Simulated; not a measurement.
# Bi_Sr in SrO (Fm-3m), charge −1, part 2 of 2

Wanted: the geometry of Bi_Sr at charge −1 in SrO (Fm-3m), and the states that it brings. We take a cell of 54 host atoms with 1 Sr taken out and 1 Bi put in.

Plane-wave PAW DFT, r2SCAN; relaxation and single points of a defect supercell at fixed charge in a uniform background.

So far: Starting point; Relaxation, r2SCAN.

## 3. Levels and charges at this geometry

Level of this step: plane-wave PAW DFT, r2SCAN; single point of a charged defect supercell on the structure relaxed with r2SCAN; PAW set soft_1.

Defect states can disperse in a cell of this size, so the energy is taken again at a 2×2×2 shifted mesh, on the relaxed structure. This run also reports how far each state near the gap is spread.

The sampling is now a 2×2×2 shifted mesh.

Input file qm1.point/input.yaml:

```yaml
crystal:
  checkpoint: "../qm1.relax.run"
  host: checkpoint
total_charge: -1
basis:
  ecutwfc: 500
  xc_grid: 2
hamiltonian:
  xc: r2scan
  pseudopotentials: { kind: paw, paw: { folder: soft_1 } }
kpoints:
  mp_grid: { grid: [2, 2, 2], shift: [0.5, 0.5, 0.5] }
scf:
  occupations: { method: fermi_dirac, width: 0.01 }
  max_iter: 100
output:
  forces: true
  eigenvalues: true
  charged_corrections:
    epsilon: 3.86
    static_epsilon: 21.43
    defect_position: [0.5, 0.5, 0.5]
  eigenstates: { localisation: true }
  populations: true
  band_densities: [{ bands: [v1, v1] }, { bands: [c1, c1] }]
  write_density: true
  write_potential: true
  volumetric_format: npy
checkpoint:
  read: "../qm1.relax.run"
  write: "../qm1.point.run"
  compress: false
  write_wavefunctions: false
  write_every: 100000
```

On the command line:

```sh
$ dft run input.yaml --threads 4 --pin off --max-ram 15073MiB --backend cpu --events-out ev --progress --plain --runs-dir out
```

Numbers of over 12 decimals in the logs are rounded to 6 here.

The program printed:

```text
[...]
crystal.checkpoint: the structure is that of <dir>, a `relax` run, at its step 14: its result, under r2scan at a charge of -1 e; 54 atoms read, 0 with a starting moment; crystal.structure_sha256 for this input is
[...]
Crystal: 54 atoms, lattice volume = 927.516 Å³
Basis set: ecut = 500 eV, 23505 PW (Γ), exchange–correlation on 160×160×160 points (8 copies of the dense FFT grid, shifted against one another)
Bands: 273, of which v1, the nominal top of the filled ones, is band 219 counted from 1 (218 counted from 0)
Symmetry: 1 space group operations
[...]
k-points: 4 of 8 (time reversal used)
[...]
Stability of the state it starts from, as read at its close in the unpolarized treatment: not read negative (Ritz values of 1 − χ₀K, real part plus size of imaginary part, from 1.0 to 1.3, by its mixing steps under no symmetry)
[...]
SCF iter   6: F=-120272.781551 eV  HF=-120272.781551 eV  |F-HF|=1.82e-9  |Δ(HF+E_count)|=   1.91e-7  Δρ=2.97e-6  dr2=5.78e-8  dr2_τ=6.99e-9  ethr=2.28e-11  ⟨swp⟩=19.0  Hψ=11092  notcnv=0
SCF 1 converged in 6 iterations: F = -120272.781551 eV  dr2 = 5.78e-8
[...]
SCF converged after 6 iterations
Free energy (F): -120272.781551 eV
[...]
Internal energy: -120272.781551 eV  (E = F + TS)
E sigma→0 (E₀):  -120272.781551 eV
Fermi energy:    10.902599 eV
[...]
--- Forces (eV/Å), atoms counted from 1 ---
  atom   1  Sr    -0.00140823    -0.00004305    -0.00648619
  atom   2  O      0.00148641     0.00464068     0.02295739
  [... 8 atoms left out ...]
  atom  11  Sr     0.00175988    -0.00334814    -0.00260809
  [... 13 atoms left out ...]
  atom  25  Sr     0.00437258     0.00252585     0.00020392
  [... 1 atom left out ...]
  atom  27  Bi    -0.02829097    -0.03348490    -0.04892109
  [... 2 atoms left out ...]
  atom  30  O     -0.01832947    -0.00899450     0.01578821
  [... 2 atoms left out ...]
  atom  33  Sr    -0.00522150    -0.01048760     0.01100311
  atom  34  O     -0.00207964    -0.01714171    -0.00832998
  [... 1 atom left out ...]
  atom  36  O      0.02599706    -0.00122804     0.01794024
  [... 9 atoms left out ...]
  atom  46  O     -0.01846991    -0.00285029    -0.00917704
  [... 1 atom left out ...]
  atom  48  O     -0.00412402     0.02023136     0.01595336
  [... 3 atoms left out ...]
  atom  52  O      0.05803593     0.06490784     0.03504870
  [... 2 atoms left out ...]
  max |Σ_I F_I| component: 1.02e-2 eV/Å
--- Charged-cell corrections in eV (Makov–Payne, q = -1.000 e, ε = 3.860 of the electrons, 21.430 with the ions) ---
[...]
E_corr1          = +0.552417  (monopole, q²α_M/2εL)
  F Makov-Payne    = n/a  (the rows are of the electrons' constant alone; dft place-levels tells what screens the charge)
[...]
--- Band table (eV) ---
[...]
[... further k-points left out ...]
--- Löwdin populations: 54 sites ---
  site symbol       q [e]
     0     Sr      8.3334
     1      O      7.3916
  [... 8 atoms left out ...]
    10     Sr      8.3327
  [... 13 atoms left out ...]
    24     Sr      8.3312
  [... 1 atom left out ...]
    26     Bi     14.8302
  [... 2 atoms left out ...]
    29      O      7.3885
  [... 2 atoms left out ...]
    32     Sr      8.3336
    33      O      7.3019
  [... 1 atom left out ...]
    35      O      7.2111
  [... 9 atoms left out ...]
    45      O      7.2945
  [... 1 atom left out ...]
    47      O      7.2053
  [... 3 atoms left out ...]
    51      O      7.3843
  [... 2 atoms left out ...]
  spilling = 0.017864 (of n_electrons = 438.000000)
--- Band densities, each state counted as filled ---
  window                                       electrons  max residual (eV)  cut levels
  bands: [v1, v1]                               2.000000             3.5e-9           0
  bands: [c1, c1]                               2.000000             3.3e-4           0
```

Run time: 2.5 min. Hardware: 4 threads of Intel Xeon Platinum 8259CL at 2.50GHz (Skylake/Cascade Lake), shared host; peak memory 5.8 GiB.

Under r2SCAN at a 2×2×2 shifted mesh the largest force component on this structure is 0.06 eV/Å.

From eigenstates.tsv, first k-point; energies on the run's zero. The participation number counts the atoms that a state is spread over, of 54; bands count from 0.

| spin | band | energy (eV) | occupation | participation | largest share on | share |
| --- | --- | --- | --- | --- | --- | --- |
| both | 213 | 7.515 | 2.00 | 10.6 | O30 | 0.21 |
| both | 214 | 7.562 | 2.00 | 9.6 | O52 | 0.23 |
| both | 215 | 7.686 | 2.00 | 8.1 | O30 | 0.24 |
| both | 216 | 7.711 | 2.00 | 7.3 | O52 | 0.26 |
| both | 217 | 8.103 | 2.00 | 4.5 | O52 | 0.32 |
| both | 218 | 10.353 | 2.00 | 4.7 | Bi27 | 0.40 |
| both | 219 | 11.491 | 0.00 | 7.7 | Bi27 | 0.31 |
| both | 220 | 11.794 | 0.00 | 6.3 | Bi27 | 0.35 |
| both | 221 | 11.943 | 0.00 | 46.0 | Sr1 | 0.04 |
| both | 222 | 12.000 | 0.00 | 45.8 | Sr15 | 0.03 |
| both | 223 | 12.026 | 0.00 | 48.1 | Bi27 | 0.04 |

Under r2SCAN at the first k-point of a 2×2×2 shifted mesh, the highest filled state is spread over 5 of 54 atoms, and the lowest empty one, 1.14 eV above it, is spread over 8 of 54 atoms.

Valence electrons by atom (Löwdin), nearest atoms first, with the excess over far atoms of the same element, which can also hold differences between inequivalent host sites (the log counts sites from 0):

| atom | distance from the centre (Å) | electrons | excess |
| --- | --- | --- | --- |
| Bi27 | 0.32 | 14.830 | - |
| O36 | 2.60 | 7.211 | -0.167 |
| O46 | 2.61 | 7.295 | -0.084 |
| O48 | 2.62 | 7.205 | -0.173 |
| O34 | 2.63 | 7.302 | -0.076 |
| O52 | 3.08 | 7.384 | 0.006 |
| O30 | 3.09 | 7.389 | 0.010 |
| Sr25 | 3.56 | 8.331 | 0.000 |

Smooth density of the highest filled band in the ac plane at fractional y = 0.500, through the centre, with atoms of Sr and Bi within 0.45 Å of it.

Values in units of 1e-2 Å⁻³, 13 rows by 16 columns, each cell a mean:
```
0.1 0.2 0.0 0.0 0.0 0.0 0.0 0.0 0.0 0.0 0.0 0.0 0.0 0.0 0.0 0.0
0.1 0.4 0.3 0.0 0.0 0.0 0.0 0.0 0.0 0.0 0.0 0.0 0.0 0.0 0.0 0.0
0.0 0.0 0.1 0.0 0.1 0.2 0.1 0.1 0.0 0.0 0.0 0.0 0.0 0.0 0.0 0.0
0.0 0.0 0.0 0.1 0.9 1.7 1.3 0.3 0.1 0.1 0.0 0.0 0.0 0.0 0.0 0.0
0.0 0.0 0.0 0.1 1.1 4.6 6.6 1.6 0.4 0.9 0.3 0.0 0.0 0.0 0.0 0.0
0.0 0.0 0.0 0.0 0.5 3.8 8.7 5.2 3.2 5.1 2.9 0.6 0.1 0.1 0.2 0.0
0.0 0.0 0.0 0.0 0.1 1.0 3.9 3.2 5.5 7.3 7.7 2.2 0.3 0.2 0.8 0.2
0.0 0.0 0.0 0.0 0.0 0.1 0.4 0.5 0.4 4.7 5.5 2.1 0.4 0.1 0.1 0.1
0.0 0.0 0.0 0.0 0.0 0.0 0.0 0.0 0.0 0.6 1.1 0.7 0.2 0.0 0.0 0.0
0.0 0.0 0.0 0.0 0.0 0.0 0.0 0.0 0.0 0.0 0.1 0.1 0.0 0.0 0.0 0.0
0.0 0.0 0.0 0.0 0.0 0.0 0.0 0.0 0.0 0.0 0.0 0.0 0.0 0.0 0.0 0.0
0.0 0.0 0.0 0.0 0.0 0.0 0.0 0.0 0.0 0.0 0.0 0.0 0.0 0.0 0.0 0.0
0.0 0.0 0.0 0.0 0.0 0.0 0.0 0.0 0.0 0.0 0.0 0.0 0.0 0.0 0.0 0.0
```
Columns run along a (10.9 Å), rows up along c (10.9 Å). Atoms in or near the plane, at fractional coordinates: Sr at (0.17, 0.17), Sr at (0.17, 0.50), Sr at (0.17, 0.83), Sr at (0.50, 0.17), Bi at (0.50, 0.53), Sr at (0.50, 0.84), Sr at (0.83, 0.17), Sr at (0.83, 0.49), Sr at (0.83, 0.83).

Smooth density of the lowest empty band in the ac plane at fractional y = 0.500, through the centre, with atoms of Sr and Bi within 0.45 Å of it.

Ten steps, logarithmic in the rise over the least value, from '0' (0.00 Å⁻³) to '9' (0.15 Å⁻³), each cell a mean:
```
0000010000001244321000000000000
1210121000000145432100000110001
1233133100001225532100000010000
0123223100100221110000000000000
0000022012333322122000001100000
0000132023445555411000001110000
0000121014566777652100000110000
0000011003567898875310000000000
0000000001357899987532001110000
0000000111124678998653102210000
0011000012333168878754312320000
0011000012356679855554210201100
0001000002346888863222101213321
1000000001235789987631001321222
1000000000123467888753211121011
0000000000011245666654221111000
0000000000000123444443221110000
0000110000000011222222110000000
0000010000000011111111000000000
0000000000000000110000000100000
0000000000000011000000000001100
0000111000000112100000000001110
0000011000001122110000000000100
0000000000001222210000000000000
```
Columns run along a (10.9 Å), rows up along c (10.9 Å). Atoms in or near the plane, at fractional coordinates: Sr at (0.17, 0.17), Sr at (0.17, 0.50), Sr at (0.17, 0.83), Sr at (0.50, 0.17), Bi at (0.50, 0.53), Sr at (0.50, 0.84), Sr at (0.83, 0.17), Sr at (0.83, 0.49), Sr at (0.83, 0.83).

Electrostatic potential energy in the ac plane at fractional y = 0.500, through the centre, with atoms of Sr and Bi within 0.45 Å of it. With pseudopotentials it is smooth inside the atoms' cores, unlike the true potential.

Ten even steps from '_' (-143 eV) to '@' (12 eV), each cell a mean:
```
@@@@@@@@@@@@@@@@@@@@@@@@@@@@@@@@@@@@@@@@@@@@@@@@@@@@@@@@@@@@@@
@@@@@@%%%%@@@@@@@@@@@@@@@@%%##%%@@@@@@@@@@@@@@@@%%%%@@@@@@@@@@
@@@@%%**==++%%@@@@@@@@@@@@**--::++%%@@@@@@@@@@%%++--++%%@@@@@@
@@@@%%++____--##@@@@@@@@@@##::____++%%@@@@@@@@%%--____==%%@@@@
@@@@@@%%--____++%%@@@@@@@@@@**::..==%%@@@@@@@@@@##--__::##@@@@
@@@@@@@@%%**++**%%@@@@@@@@@@@@%%####%%@@@@@@@@@@@@%%****%%@@@@
@@@@@@@@@@@@@@@@@@@@@@@@@@@@@@@@@@@@@@@@@@@@@@@@@@@@@@@@@@@@@@
@@@@@@@@@@@@@@@@@@@@@@@@@@@@@@@@@@@@@@@@@@@@@@@@@@@@@@@@@@@@@@
@@@@@@@@@@@@@@@@@@@@@@@@@@%%%%@@@@@@@@@@@@@@@@@@@@@@@@@@@@@@@@
@@@@@@%%%%@@@@@@@@@@@@@@%%##**####@@@@@@@@@@@@@@%%@@@@@@@@@@@@
@@@@%%**--==##@@@@@@@@@@@@##******##@@@@@@@@@@%%++==**%%@@@@@@
@@@@@@**____::##@@@@@@@@@@%%********##@@@@@@@@%%--____++%%@@@@
@@@@@@%%++....++%%@@@@@@@@@@%%##****##@@@@@@@@@@**::__::##@@@@
@@@@@@@@@@##**##@@@@@@@@@@@@@@@@%%%%%%@@@@@@@@@@@@##++++%%@@@@
@@@@@@@@@@@@@@@@@@@@@@@@@@@@@@@@@@@@@@@@@@@@@@@@@@@@@@@@@@@@@@
@@@@@@@@@@@@@@@@@@@@@@@@@@@@@@@@@@@@@@@@@@@@@@@@@@@@@@@@@@@@@@
@@@@@@@@@@@@@@@@@@@@@@@@@@@@@@@@@@@@@@@@@@@@@@@@@@@@@@@@@@@@@@
@@@@@@%%%%@@@@@@@@@@@@@@@@%%##%%@@@@@@@@@@@@@@%%%%%%@@@@@@@@@@
@@@@%%++--==##@@@@@@@@@@@@**--::++%%@@@@@@@@@@##==--++%%@@@@@@
@@@@%%++____::##@@@@@@@@@@##::____++%%@@@@@@@@%%--____==%%@@@@
@@@@@@%%==__..++%%@@@@@@@@@@**::..==%%@@@@@@@@@@##--__::##@@@@
@@@@@@@@%%##**##@@@@@@@@@@@@@@%%####%%@@@@@@@@@@@@%%##**%%@@@@
@@@@@@@@@@@@@@@@@@@@@@@@@@@@@@@@@@@@@@@@@@@@@@@@@@@@@@@@@@@@@@
@@@@@@@@@@@@@@@@@@@@@@@@@@@@@@@@@@@@@@@@@@@@@@@@@@@@@@@@@@@@@@
```
Columns run along a (10.9 Å; values clipped at the 3rd and 97th percentile), rows up along c (10.9 Å). Atoms in or near the plane, at fractional coordinates: Sr at (0.17, 0.17), Sr at (0.17, 0.50), Sr at (0.17, 0.83), Sr at (0.50, 0.17), Bi at (0.50, 0.53), Sr at (0.50, 0.84), Sr at (0.83, 0.17), Sr at (0.83, 0.49), Sr at (0.83, 0.83).

From the caveats of place-levels on the r2SCAN run of this state at a 2×2×2 shifted mesh, each cut to its opening words:

- charge −1: its alignment with the host at atomic sites is doubtful: the cell is too small to show whether the defect's potential has decayed: take a larger one
- charge −1: the far atoms show a dipole or second moment of the defect's charge, for which the correction takes or leaves out 0.08 eV: further moments aren't read, and the [...]

## 4. Summary of results

| Item | Value |
| --- | --- |
| charge | −1 |
| total moment | none, the run has no spin polarisation |
| energy gained in the first finished relaxation of this state as set up | 2.05 eV, from the randomly displaced start |
| largest displacement from the ideal sites | 0.53 Å |
| neighbours of Bi27 | O 2.38, O 2.40, O 2.83, O 2.88, O 3.10, O 3.14 Å |
| correction by place-levels, image charge and alignment (r2SCAN) | 0.00 eV |
| move of Bi27 off its site | 0.33 Å |
| highest filled state at the first k-point | spread over 5 of 54 atoms |
| lowest empty state at the first k-point | 1.14 eV above it, spread over 8 of 54 atoms |

At charge −1 the cell relaxes by 2.05 eV from its start (a figure that depends in part on that start) in its first finished relaxation; after the last one (r2SCAN) atoms stand up to 0.53 Å from the ideal sites; at the first k-point the highest filled state is spread over 5 of 54 atoms and the lowest empty one lies 1.14 eV above it. place-levels (r2SCAN) holds charge −1 at 0 μB, and puts (0/−1) at 3.35 eV (no change of the lowest state) above the valence top, with a gap of 3.80 eV. The energy fell by 2.045 eV from the randomly displaced start; against the sites as typed, O52 ends farthest off, by 0.53 Å, once the mean shift is taken out. Against a neutral run at the same places, place-levels reads the difference in charge as narrow (1.44 Å where it is widest against the cell, wide from 1.55 Å); the carrier so read can be that of either run. Limits: r2SCAN makes the gap too small and tends to spread out bound carriers; spin–orbit coupling, which can matter with heavy atoms, is left out.

[Logs are printed without paths, hosts, clocks, repeated set-up lines and the standing remarks that a program may print on its own settings, such as how far it seeks lower states.]

[Hosts, paths, dates, database ids (printed as entryN), source tags and the programs' standing remarks are cut or masked in the printed files.]

[A defect's name tells the site on which it was built; relaxed atoms can leave that site.]

[For some hosts the program warned that the k-mesh of the response run may be too coarse for force constants and the static dielectric constant; such warnings are not shown here.]
